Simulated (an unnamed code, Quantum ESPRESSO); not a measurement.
**CsPbCl3 (Pm-3m): faulty phonon inputs**

Aim: a sound run on CsPbCl3 (Pm-3m), then inputs with one fault each.

Program: Quantum ESPRESSO 7.5. Level of theory: DFT LDA, scalar-relativistic, plane waves, JTH PAW pseudopotentials. Results are calculated unless marked as measured.

### 1. Set-up

It takes space group Pm-3m (No. 221, cubic). The conventional cell has a = 5.520 Å, b = 5.520 Å, c = 5.520 Å, α = 90.00°, β = 90.00°, γ = 90.00°. Nearest to Cs lie 12 Cl at 3.90 Å. Nearest to Pb lie 6 Cl at 2.76 Å. Nearest to Cl lie 2 Pb at 2.76 Å and 4 Cs at 3.90 Å. Farther neighbours and most contacts between anions are not listed.

### 2. Self-consistent run for the response

Perturbation theory inherits every error of the wavefunctions, so the threshold is set near the limit of the arithmetic. With a gap, occupations are fixed, which also allows the response to an electric field.

scf.in reads:

```
 &control
    calculation='scf',
    prefix='x',
    outdir='./tmp',
    pseudo_dir='./pseudo',
    tprnfor=.true.,
    tstress=.true.,
 /
 &system
    ibrav=0,
    nat=5,
    ntyp=3,
    ecutwfc=40.0,
    ecutrho=200.0,
    occupations='fixed',
    nbnd=24,
 /
 &electrons
    conv_thr=1.0d-12,
    mixing_beta=0.7,
    electron_maxstep=100,
 /
ATOMIC_SPECIES
 Cs    132.9055  Cs.upf
 Pb    207.2000  Pb.upf
 Cl     35.4500  Cl.upf
CELL_PARAMETERS angstrom
     5.520188956    0.000000000    0.000000000
     0.000000000    5.520188956    0.000000000
     0.000000000    0.000000000    5.520188956
ATOMIC_POSITIONS crystal
 Cs     0.000000000   0.000000000   0.000000000
 Pb     0.500000000   0.500000000   0.500000000
 Cl     0.500000000   0.500000000   0.000000000
 Cl     0.000000000   0.500000000   0.500000000
 Cl     0.500000000   0.000000000   0.500000000
K_POINTS automatic
 4 4 4 0 0 0
```

On the command line:

```bash
OMP_NUM_THREADS=1 mpirun -n 4 pw.x -nk 4 -in scf.in > scf.out
```

The program printed:

```text
[banners, grids, parts of the stress and lines that vanish by symmetry left out]
Program PWSCF v.7.5
     file Cs.upf: wavefunction(s)  6S 0P 5D 0D renormalized
     file Pb.upf: wavefunction(s)  0S 6P 0P 5D 0D renormalized
[...]
kinetic-energy cutoff     =      40.0000  Ry
     charge density cutoff     =     200.0000  Ry
     scf convergence threshold =      1.0E-12
[...]
Exchange-correlation= SLA PW NOGX NOGC
                           (   1   4   0   0   0   0   0)
[...]
48 Sym. Ops., with inversion, found
[...]
number of k points=    10
[...]
End of self-consistent calculation
[...]
highest occupied, lowest unoccupied level (ev):     4.4370    5.9614
!    total energy              =   -1482.15607381 Ry
[...]
convergence has been achieved in  13 iterations
[...]
atom    1 type  1   force =     0.00000000    0.00000000    0.00000000
     atom    2 type  2   force =     0.00000000    0.00000000    0.00000000
     atom    3 type  3   force =     0.00000000    0.00000000    0.00000000
     atom    4 type  3   force =     0.00000000    0.00000000    0.00000000
     atom    5 type  3   force =     0.00000000    0.00000000    0.00000000
     Total force =     0.000000     Total SCF correction =     0.000000
[...]
total   stress  (Ry/bohr**3)                   (kbar)     P=       -0.35
[...]
XML data file, charge density, pseudopotentials, collected wavefunctions

   JOB DONE.
```

Elapsed: 14 s, on 4 MPI ranks of Arm Neoverse V2, shared host.

Numbers from this step:

```
volume per atom   : 33.64 Å³
pressure          : -0.03500 GPa
gap on the k-mesh : 1.524 eV
```

The cell stands at -0.035 GPa, close enough for phonons.

### 3. Zone-centre response

At q = 0 one unit cell holds all displacements; symmetry groups them into irreducible representations that are solved one by one. The response to a field gives ε∞ and the Born charges, which polar modes need.

ph.in reads:

```
phonons
 &inputph
    prefix='x',
    outdir='./tmp',
    fildyn='g.dyn',
    tr2_ph=1.0d-18,
    epsil=.true.,
 /
0.000000000 0.000000000 0.000000000
```

On the command line:

```bash
OMP_NUM_THREADS=1 mpirun -n 4 ph.x -nk 4 -in ph.in > ph.out
```

The program printed:

```text
[banners, grids, parts of the stress and lines that vanish by symmetry left out]
[banner, memory and clock lines left out]
Program PHONON v.7.5

     ./tmp/x.save/

     file Cs.upf: wavefunction(s)  6S 0P 5D 0D renormalized
     file Pb.upf: wavefunction(s)  0S 6P 0P 5D 0D renormalized
     file Cl.upf: wavefunction(s)  3S 0S 3P 0P renormalized

     IMPORTANT: XC functional enforced from input :
     Exchange-correlation= PW
                           (   1   4   0   0   0   0   0)
     Any further DFT definition will be discarded
     Please, verify this is what you really want

     G-vector sticks info

     Check: negative core charge=   -0.000025

     negative rho (up, down):  2.172E-01 0.000E+00
     Reading collected, re-writing distributed wavefunctions in ./tmp/

     Number and degeneracy of irreps per q-point
       N         xq(1)         xq(2)         xq(3)   N irreps
       1   0.000000000   0.000000000   0.000000000       5
        3   3   3   3   3

     Calculation of q =    0.0000000   0.0000000   0.0000000

     phonons

     bravais-lattice index     =            0
     lattice parameter (alat)  =      10.4316  a.u.
     unit-cell volume          =    1135.1635 (a.u.)^3
     number of atoms/cell      =            5
     number of atomic types    =            3
     kinetic-energy cut-off    =      40.0000  Ry
     charge density cut-off    =     200.0000  Ry
     convergence threshold     =      1.0E-18
     beta                      =       0.7000
     number of iterations used =            4
     Exchange-correlation= PW
                           (   1   4   0   0   0   0   0)

     celldm(1)=   10.43165  celldm(2)=    0.00000  celldm(3)=    0.00000
     celldm(4)=    0.00000  celldm(5)=    0.00000  celldm(6)=    0.00000

     crystal axes: (cart. coord. in units of alat)
               a(1) = (  1.0000  0.0000  0.0000 )
               a(2) = (  0.0000  1.0000  0.0000 )
               a(3) = (  0.0000  0.0000  1.0000 )

     reciprocal axes: (cart. coord. in units 2 pi/alat)
               b(1) = (  1.0000  0.0000  0.0000 )
               b(2) = (  0.0000  1.0000  0.0000 )
               b(3) = (  0.0000  0.0000  1.0000 )

     Atoms inside the unit cell:

     Cartesian axes

     site n.  atom      mass           positions (alat units)
        1  Cs    132.9055   tau(    1) = (    0.00000    0.00000    0.00000  )
        2  Pb    207.2000   tau(    2) = (    0.50000    0.50000    0.50000  )
        3  Cl     35.4500   tau(    3) = (    0.50000    0.50000    0.00000  )
        4  Cl     35.4500   tau(    4) = (    0.00000    0.50000    0.50000  )
        5  Cl     35.4500   tau(    5) = (    0.50000    0.00000    0.50000  )

     Computing dynamical matrix for
                    q = (   0.0000000   0.0000000   0.0000000 )

     49 Sym.Ops. (with q -> -q+G )

     G cutoff =  551.2846  (  54339 G-vectors)     FFT grid: ( 48, 48, 48)
     G cutoff =  441.0277  (  38911 G-vectors)  smooth grid: ( 45, 45, 45)
     number of k points=    10
                       cart. coord. in units 2pi/alat
        k(    1) = (   0.0000000   0.0000000   0.0000000), wk =   0.0312500
        k(    2) = (   0.0000000   0.0000000   0.2500000), wk =   0.1875000
        k(    3) = (   0.0000000   0.0000000  -0.5000000), wk =   0.0937500
        [... further k-points left out ...]

     PseudoPot. # 1 for Cs read from file:
     ./pseudo/Cs.upf
     Pseudo is Projector augmented-wave + core cor, Zval =  9.0
     Shape of augmentation charge: SINC**2

     PseudoPot. # 2 for Pb read from file:
     ./pseudo/Pb.upf
     Pseudo is Projector augmented-wave + core cor, Zval = 14.0
     Shape of augmentation charge: BESSEL

     PseudoPot. # 3 for Cl read from file:
     ./pseudo/Cl.upf
     Pseudo is Projector augmented-wave + core cor, Zval =  7.0
     Shape of augmentation charge: SINC**2

     Mode symmetry, O_h (m-3m)  point group:

     Electric field:
     Dielectric constant
     Born effective charges as d Force / d E

     Atomic displacements:
     There are    5 irreducible representations

     Representation     1      3 modes -  To be done

     Representation     2      3 modes -  To be done

     Representation     3      3 modes -  To be done

     Representation     4      3 modes -  To be done

     Representation     5      3 modes -  To be done

     Alpha used in Ewald sum =   1.8000

     negative rho (up, down):  2.172E-01 0.000E+00

     Electric Fields Calculation

      thresh= 1.000E-02 alpha_mix =  0.700 |ddv_scf|^2 =  1.593E-07

      [... iterations left out ...]
      thresh= 1.606E-10 alpha_mix =  0.700 |ddv_scf|^2 =  2.120E-19

     End of electric fields calculation

          Dielectric constant in cartesian axis

          (       5.593483543       0.000000000       0.000000000 )
          (       0.000000000       5.593483543       0.000000000 )
          (       0.000000000       0.000000000       5.593483543 )

          Effective charges (d Force / dE) in cartesian axis without acoustic sum rule applied (asr)

           atom    1  Cs    Mean Z*:        1.31287
      Ex  (        1.31287        0.00000        0.00000 )
      Ey  (        0.00000        1.31287        0.00000 )
      Ez  (        0.00000        0.00000        1.31287 )
           atom    2  Pb    Mean Z*:        3.93403
      Ex  (        3.93403        0.00000        0.00000 )
      Ey  (        0.00000        3.93403        0.00000 )
      Ez  (        0.00000        0.00000        3.93403 )
           atom    3  Cl    Mean Z*:       -2.00032
      Ex  (       -0.52276        0.00000        0.00000 )
      Ey  (        0.00000       -0.52276        0.00000 )
      Ez  (        0.00000        0.00000       -4.95545 )
           atom    4  Cl    Mean Z*:       -2.00032
      Ex  (       -4.95545        0.00000        0.00000 )
      Ey  (        0.00000       -0.52276        0.00000 )
      Ez  (        0.00000        0.00000       -0.52276 )
           atom    5  Cl    Mean Z*:       -2.00032
      Ex  (       -0.52276        0.00000        0.00000 )
      Ey  (        0.00000       -4.95545        0.00000 )
      Ez  (        0.00000        0.00000       -0.52276 )

          Effective charges Sum: Mean:       -0.75406
             -0.75406        0.00000        0.00000
              0.00000       -0.75406        0.00000
              0.00000        0.00000       -0.75406

          Effective charges (d Force / dE) in cartesian axis with asr applied:
           atom    1  Cs    Mean Z*:        1.46368
      E*x (        1.46368        0.00000        0.00000 )
      E*y (        0.00000        1.46368        0.00000 )
      E*z (        0.00000        0.00000        1.46368 )
           atom    2  Pb    Mean Z*:        4.08485
      E*x (        4.08485        0.00000        0.00000 )
      E*y (        0.00000        4.08485        0.00000 )
      E*z (        0.00000        0.00000        4.08485 )
           atom    3  Cl    Mean Z*:       -1.84951
      E*x (       -0.37194        0.00000        0.00000 )
      E*y (        0.00000       -0.37194        0.00000 )
      E*z (        0.00000        0.00000       -4.80464 )
           atom    4  Cl    Mean Z*:       -1.84951
      E*x (       -4.80464        0.00000        0.00000 )
      E*y (        0.00000       -0.37194        0.00000 )
      E*z (        0.00000        0.00000       -0.37194 )
           atom    5  Cl    Mean Z*:       -1.84951
      E*x (       -0.37194        0.00000        0.00000 )
      E*y (        0.00000       -4.80464        0.00000 )
      E*z (        0.00000        0.00000       -0.37194 )

     Representation #   1 modes #   1   2   3

     Self-consistent Calculation

      thresh= 1.000E-02 alpha_mix =  0.700 |ddv_scf|^2 =  1.403E-07

      [... iterations left out ...]
      thresh= 4.316E-10 alpha_mix =  0.700 |ddv_scf|^2 =  6.233E-19

     End of self-consistent calculation

     Convergence has been achieved

     Representation #   2 modes #   4   5   6

     Self-consistent Calculation

      thresh= 1.000E-02 alpha_mix =  0.700 |ddv_scf|^2 =  1.135E-06

      [... iterations left out ...]
      thresh= 4.804E-10 alpha_mix =  0.700 |ddv_scf|^2 =  2.995E-19

     End of self-consistent calculation

     Convergence has been achieved

     Representation #   3 modes #   7   8   9

     Self-consistent Calculation

      thresh= 1.000E-02 alpha_mix =  0.700 |ddv_scf|^2 =  1.219E-07

      [... iterations left out ...]
      thresh= 1.009E-09 alpha_mix =  0.700 |ddv_scf|^2 =  5.434E-19

     End of self-consistent calculation

     Convergence has been achieved

     Representation #   4 modes #  10  11  12

     Self-consistent Calculation

      thresh= 1.000E-02 alpha_mix =  0.700 |ddv_scf|^2 =  3.502E-07

      [... iterations left out ...]
      thresh= 1.186E-10 alpha_mix =  0.700 |ddv_scf|^2 =  8.827E-20

     End of self-consistent calculation

     Convergence has been achieved

     Representation #   5 modes #  13  14  15

     Self-consistent Calculation

      thresh= 1.000E-02 alpha_mix =  0.700 |ddv_scf|^2 =  7.980E-08

      [... iterations left out ...]
      thresh= 4.157E-10 alpha_mix =  0.700 |ddv_scf|^2 =  5.188E-20

     End of self-consistent calculation

     Convergence has been achieved

     Number of q in the star =    1
     List of q in the star:
          1   0.000000000   0.000000000   0.000000000

          Dielectric constant in cartesian axis

          (       5.593483543       0.000000000       0.000000000 )
          (       0.000000000       5.593483543       0.000000000 )
          (       0.000000000       0.000000000       5.593483543 )

          Effective charges (d Force / dE) in cartesian axis without acoustic sum rule applied (asr)

           atom    1  Cs    Mean Z*:        1.31287
      Ex  (        1.31287        0.00000        0.00000 )
      Ey  (        0.00000        1.31287        0.00000 )
      Ez  (        0.00000        0.00000        1.31287 )
           atom    2  Pb    Mean Z*:        3.93403
      Ex  (        3.93403        0.00000        0.00000 )
      Ey  (        0.00000        3.93403        0.00000 )
      Ez  (        0.00000        0.00000        3.93403 )
           atom    3  Cl    Mean Z*:       -2.00032
      Ex  (       -0.52276        0.00000        0.00000 )
      Ey  (        0.00000       -0.52276        0.00000 )
      Ez  (        0.00000        0.00000       -4.95545 )
           atom    4  Cl    Mean Z*:       -2.00032
      Ex  (       -4.95545        0.00000        0.00000 )
      Ey  (        0.00000       -0.52276        0.00000 )
      Ez  (        0.00000        0.00000       -0.52276 )
           atom    5  Cl    Mean Z*:       -2.00032
      Ex  (       -0.52276        0.00000        0.00000 )
      Ey  (        0.00000       -4.95545        0.00000 )
      Ez  (        0.00000        0.00000       -0.52276 )

          Effective charges Sum: Mean:       -0.75406
             -0.75406        0.00000        0.00000
              0.00000       -0.75406        0.00000
              0.00000        0.00000       -0.75406

          Effective charges (d Force / dE) in cartesian axis with asr applied:
           atom    1  Cs    Mean Z*:        1.46368
      E*x (        1.46368        0.00000        0.00000 )
      E*y (        0.00000        1.46368        0.00000 )
      E*z (        0.00000        0.00000        1.46368 )
           atom    2  Pb    Mean Z*:        4.08485
      E*x (        4.08485        0.00000        0.00000 )
      E*y (        0.00000        4.08485        0.00000 )
      E*z (        0.00000        0.00000        4.08485 )
           atom    3  Cl    Mean Z*:       -1.84951
      E*x (       -0.37194        0.00000        0.00000 )
      E*y (        0.00000       -0.37194        0.00000 )
      E*z (        0.00000        0.00000       -4.80464 )
           atom    4  Cl    Mean Z*:       -1.84951
      E*x (       -4.80464        0.00000        0.00000 )
      E*y (        0.00000       -0.37194        0.00000 )
      E*z (        0.00000        0.00000       -0.37194 )
           atom    5  Cl    Mean Z*:       -1.84951
      E*x (       -0.37194        0.00000        0.00000 )
      E*y (        0.00000       -4.80464        0.00000 )
      E*z (        0.00000        0.00000       -0.37194 )

     Diagonalizing the dynamical matrix

     q = (    0.000000000   0.000000000   0.000000000 )

 **************************************************************************
     freq (    1) =      -1.104390 [THz] =     -36.838490 [cm-1]
     freq (    2) =      -1.104390 [THz] =     -36.838490 [cm-1]
     freq (    3) =      -1.104390 [THz] =     -36.838490 [cm-1]
     freq (    4) =      -1.031917 [THz] =     -34.421030 [cm-1]
     freq (    5) =      -1.031917 [THz] =     -34.421030 [cm-1]
     freq (    6) =      -1.031917 [THz] =     -34.421030 [cm-1]
     freq (    7) =       0.128630 [THz] =       4.290649 [cm-1]
     freq (    8) =       0.128630 [THz] =       4.290649 [cm-1]
     freq (    9) =       0.128630 [THz] =       4.290649 [cm-1]
     freq (   10) =       1.014356 [THz] =      33.835270 [cm-1]
     freq (   11) =       1.014356 [THz] =      33.835270 [cm-1]
     freq (   12) =       1.014356 [THz] =      33.835270 [cm-1]
     freq (   13) =       4.798266 [THz] =     160.052910 [cm-1]
     freq (   14) =       4.798266 [THz] =     160.052910 [cm-1]
     freq (   15) =       4.798266 [THz] =     160.052910 [cm-1]
 **************************************************************************

     Mode symmetry, O_h (m-3m)  point group:

     freq (   1-   3) =        -36.8  [cm-1]   --> T_1u G_15  G_4- I
     freq (   4-   6) =        -34.4  [cm-1]   --> T_2u G_25  G_5-
     freq (   7-   9) =          4.3  [cm-1]   --> T_1u G_15  G_4- I
     freq (  10-  12) =         33.8  [cm-1]   --> T_1u G_15  G_4- I
     freq (  13-  15) =        160.1  [cm-1]   --> T_1u G_15  G_4- I
```

Wall time 8.7 min (4 MPI ranks); 35 min of CPU time.

Numbers from this step:

```yaml
miss_of_the_charge_sum_rule: 0.7541 e
largest_acoustic_frequency_at_the_zone_centre_before_the_sum_rule: 4.29 cm⁻¹
highest_optical_zone_centre_mode_no_lo_to_term: 160.1 cm⁻¹
lowest_optical_zone_centre_mode: -36.84 cm⁻¹
mean_high_frequency_dielectric_constant: 5.593
largest_born_charge_in_size_third_of_the_trace: 3.934 e
```

Optical modes; normalised displacements of the dynamical-matrix file. Modes at Γ, with each element's share of the kinetic energy (negative means imaginary):

```
mode  frequency (cm⁻¹)  symmetry  Cs %  Pb %  Cl %
   1             -36.8       T1u    29     0    71
   2             -36.8       T1u    29     0    71
   3             -36.8       T1u    29     0    71
   4             -34.4       T2u     0     0   100
   5             -34.4       T2u     0     0   100
   6             -34.4       T2u     0     0   100
   7              33.8       T1u    43    37    19
   8              33.8       T1u    43    37    19
   9              33.8       T1u    43    37    19
  10             160.1       T1u     0    14    86
  11             160.1       T1u     0    14    86
  12             160.1       T1u     0    14    86
```

Displacements in mode 2 (-36.8 cm⁻¹), the largest set to 1:
```
Cs1  0.01  0.01  0.47
Pb2  0.00  0.00  0.04
Cl3 -0.02 -0.01  0.06
Cl4  0.00 -0.01 -1.00
Cl5 -0.02  0.00 -1.00
```

Displacements in mode 11 (160.1 cm⁻¹), the largest set to 1:
```
Cs1  0.00  0.00  0.01
Pb2  0.00  0.00  0.17
Cl3  0.00  0.00 -1.00
Cl4  0.00  0.00  0.00
Cl5  0.00  0.00  0.00
```

Born charge (rows field, columns displacement), before the sum rule (e), principal values of the symmetric part by kind of site:

```
atom  atoms with these values    low  middle   high   mean
 Cs1                        1   1.31    1.31   1.31   1.31
 Pb2                        1   3.93    3.93   3.93   3.93
 Cl3                        3  -4.96   -0.52  -0.52  -2.00
```

In full for Pb2:

```
3.93 0.00 0.00
0.00 3.93 0.00
0.00 0.00 3.93
```

High-frequency dielectric tensor:

```
5.59 0.00 0.00
0.00 5.59 0.00
0.00 0.00 5.59
```

The acoustic modes at Γ come out as far as 4.3 cm⁻¹ from zero, where they should vanish, a small numerical error; the Born charges miss their sum rule by 0.75 e, too much: mesh or cutoff is short for the field response. The lowest optical mode is imaginary, 37i cm⁻¹, an instability at this level and on this k mesh.

(Continued in part 2 of 2.)

[Host names and launcher messages were left out of these logs when they were recorded.]

[Logs are printed without paths, hosts, clocks, repeated set-up lines and the standing remarks that a program may print on its own settings, such as how far it seeks lower states.]

[Hosts, paths, dates, database ids (printed as entryN), source tags and the programs' standing remarks are cut or masked in the printed files.]
